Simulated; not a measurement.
# LaNbO4 (C2/c): the dielectric response by several routes, part 2 of 2

Wanted: ε∞ of LaNbO4 (C2/c) from perturbation theory, a sum over states and the RPA step of G0W0, with cost.

Linear response on LDA, plane waves, PAW. Known limits of the many-body steps: not at the basis limit; f levels unsure; no spin-orbit coupling.

So far. Step 2 (Response to a homogeneous field): One over ε∞ averages 0.21, somewhat under the quarter of exact exchange in PBE0. Step 3 (Independent-particle spectrum): The sum gives ε∞ = 5.50, 5.11 and 5.40 without local fields.

## 3. Independent-particle spectrum (continued)

Level of this step: independent-particle optics on LDA, plane waves, PAW.

Independent particles, no local fields, Gaussian width 0.2 eV. Table of loss function by photon energy; read off at these points:

```
photon energy (eV)       xx       yy      zz
               3.0        0        0       0
               4.0  0.00922  0.00244  0.0121
               5.0   0.0830   0.0718  0.0578
               6.0    0.104    0.108   0.101
               7.0    0.111    0.111   0.107
               8.0    0.115    0.124   0.123
               9.0    0.151    0.150   0.199
              10.0    0.192    0.211   0.249
              11.0    0.312    0.275   0.331
              12.0    0.528    0.494   0.552
              13.0     1.02    0.803   0.920
              13.2     1.10    0.937   0.984
              13.3     1.11     1.01   0.983
              13.5     1.01     1.07   0.972
              14.0    0.652    0.812   0.808
              15.0    0.653    0.574   0.544
              16.0    0.436    0.370   0.357
              17.0    0.349    0.396   0.339
              18.0    0.372    0.349   0.291
              19.0    0.405    0.354   0.373
              20.0    0.377    0.363   0.407
              21.0    0.504    0.363   0.526
              22.0    0.520    0.400   0.465
              23.0    0.479    0.648   0.503
              24.0    0.963     1.05    1.05
              25.0     1.50     1.22    1.31
```

## 4. RPA screening from the G0W0 run

Now the one-shot GW correction: screening in the RPA, then the self-energy of the levels asked for.

This step: G0W0 on LDA, plane waves, PAW.

Contents of input.yaml:

```yaml
crystal:
  lattice:
    - [3.6708003299, -5.7595, 0.0]
    - [3.6708003299, 5.7595, 0.0]
    - [-3.4059400324, 0.0, 3.931042379]
  atoms:
    - { symbol: La, position: [0.6299844719, 0.3700155281, 0.25] }
    - { symbol: La, position: [0.3700155281, 0.6299844719, 0.75] }
    - { symbol: Nb, position: [0.1021045416, 0.8978954584, 0.25] }
    - { symbol: Nb, position: [0.8978954584, 0.1021045416, 0.75] }
    - { symbol: O, position: [0.0552478889, 0.6492337013, 0.3415243402] }
    - { symbol: O, position: [0.3507662987, 0.9447521111, 0.1584756598] }
    - { symbol: O, position: [0.9447521111, 0.3507662987, 0.6584756598] }
    - { symbol: O, position: [0.6492337013, 0.0552478889, 0.8415243402] }
    - { symbol: O, position: [0.7953590848, 0.7316029856, 0.8130016407] }
    - { symbol: O, position: [0.2683970144, 0.2046409152, 0.6869983593] }
    - { symbol: O, position: [0.2046409152, 0.2683970144, 0.1869983593] }
    - { symbol: O, position: [0.7316029856, 0.7953590848, 0.3130016407] }
kpoints:
  mp_grid: { grid: [4, 4, 4] }
hamiltonian:
  xc: lda
scf:
  occupations: { method: fixed }
gw:
  n_empty_bands: 763
  ecut_chi: 160.0
  qp_bands: [v4, c4]
  qp_kpoints: band_edges
  screening: { model: contour_deformation }
```

Launch:

```sh
> dft run input.yaml --threads 24 --pin off --max-ram 82944MiB --backend cuda --events-out ev --progress --plain --runs-dir out --devices 1 --max-vram 78GiB
```

Numbers of over 12 decimals in the logs are rounded to 6 here.

The log of the run:

```text
GPUs: using 1 of 1 available (devices: 1).
[...]
Crystal: 12 atoms, lattice volume = 166.220 Å³
Basis set: ecut = 420 eV, 3257 PW (Γ)
Bands: 60, of which v1, the nominal top of the filled ones, is band 48 counted from 1 (47 counted from 0)
Symmetry: 4 space group operations
[...]
k-points: 24 of 64
[...]
17    51     12.8948   -14.5577    -5.8491   -22.3343  0.7718    14.8807    14.8223  root
[...]
21    52     13.2007   -15.6413    -6.8850   -25.2573  0.7675    16.0822    15.9317  root ?
[...]
23    49     12.5688   -13.3739    -5.1997   -19.9654  0.7788    13.9857    13.9606  root
    23    50     12.5688   -13.3739    -5.1997   -19.9654  0.7788    13.9857    13.9606  root
    23    51     13.1124   -15.2632    -5.9612   -23.2763  0.7664    15.2340    15.1643  root
    23    52     13.1124   -15.2632    -5.9612   -23.2763  0.7664    15.2340    15.1643  root
[key lines of the parts left out:]
SCF converged after 8 iterations
```

It took 61 s on 1 × NVIDIA GB200 (shared by 2 runs) with 24 threads of Arm Neoverse V2, shared host; peak memory 4.4 GiB; 3 min of CPU time.

This step gave:

```yaml
bands_summed: 811
rpa_eps_infinity_on_this_mesh_eigenvalues: 4.487, 4.595, 4.996
plane_waves_in_the_screening_matrix: 749
g0w0_gap_on_the_mesh: 5.364 eV
k_of_the_valence_top: 0, 0, 0
k_of_the_conduction_bottom: -0.5, -0.5, 0
starting_gap_on_the_mesh: 3.660 eV
least_direct_g0w0_gap_on_the_computed_points: 5.509 eV
```

The gap on the mesh goes from 3.66 eV to 5.36 eV, a correction of +1.70 eV. Between the two edge states, bare exchange in place of the xc potential would open the gap by 11.09 eV, and correlation takes back 9.39 eV.

Mean over the mesh in bins of 0.25 1/Å. Static inverse dielectric function, diagonal against length of q+G:

```
length of q+G (Å⁻¹)  static inverse dielectric function, diagonal
               0.31                                         0.230
               0.50                                         0.256
               0.74                                         0.300
               1.00                                         0.358
               1.25                                         0.420
               1.50                                         0.487
               1.76                                         0.552
               2.01                                         0.610
               2.26                                         0.661
               2.51                                         0.707
               2.75                                         0.746
               3.00                                         0.779
               3.25                                         0.807
               3.50                                         0.830
               3.75                                         0.851
               4.00                                         0.869
               4.25                                         0.885
               4.51                                         0.899
               4.75                                         0.912
               5.00                                         0.924
               5.25                                         0.935
               5.50                                         0.945
               5.75                                         0.953
               6.00                                         0.961
               6.25                                         0.967
               6.43                                         0.971
```

## 5. The values together

Times are wall times on 1 × NVIDIA GB200 (shared by 2 runs) with 24 threads of Arm Neoverse V2, shared host, good to a factor of about two.

```
                                          method   mesh  ε∞, low  middle  high  mean   time
perturbation theory (local fields and xc kernel)  4×4×6     4.62    4.73  5.15  4.83  8.4 s
               sum over states (no local fields)  6×6×6     5.11    5.40  5.50  5.34  9.4 s
           RPA with local fields, on the GW mesh  4×4×4     4.49    4.59  5.00  4.69   61 s
```

## 6. Outcome

```json
{
 "perturbation theory (local fields and xc kernel)": "4.62, 4.73, 5.15",
 "sum over states (no local fields)": "5.11, 5.40, 5.50",
 "RPA with local fields, on the GW mesh": "4.49, 4.59, 5.00"
}
```

In words: Mean Born effective charge: La1 4.60, Nb3 5.37, O5 -2.48, O9 -2.50 e. Distinct peaks of the ε₂ (xx) stand at 4.8, 8.3 and 19.9 eV; the one at 8.3 eV is strongest. The loss function (xx) has a distinct peak at 13.3 eV. The sum without local fields gives 5.34 in the mean against 4.83 by perturbation theory; local fields lower ε∞ and the xc kernel gives part of it back, though the sum also carries the error of its own mesh. The RPA values on the 4×4×4 mesh average 0.97 times those of perturbation theory (means 4.69 and 4.83). Without the xc kernel RPA should lie a little lower, and the mean does, by little. LDA usually puts the gap too low, which tends to raise ε∞. Ions are clamped, so the lattice part of the static constant is not in these numbers.

[Paths, hosts, dates, memory and timing lines, banners, echoed tables and standing remarks are left out of the program output.]

[Logs are printed without paths, hosts, clocks, repeated set-up lines and the standing remarks that a program may print on its own settings, such as how far it seeks lower states.]

[Runs of the session that timed out or met a known fault of the program may be left out.]

[Cells called generated may have been cut or substituted from an entry of the Crystallography Open Database or the Materials Project.]

[Hosts, paths, dates, database ids (printed as entryN), source tags and the programs' standing remarks are cut or masked in the printed files.]
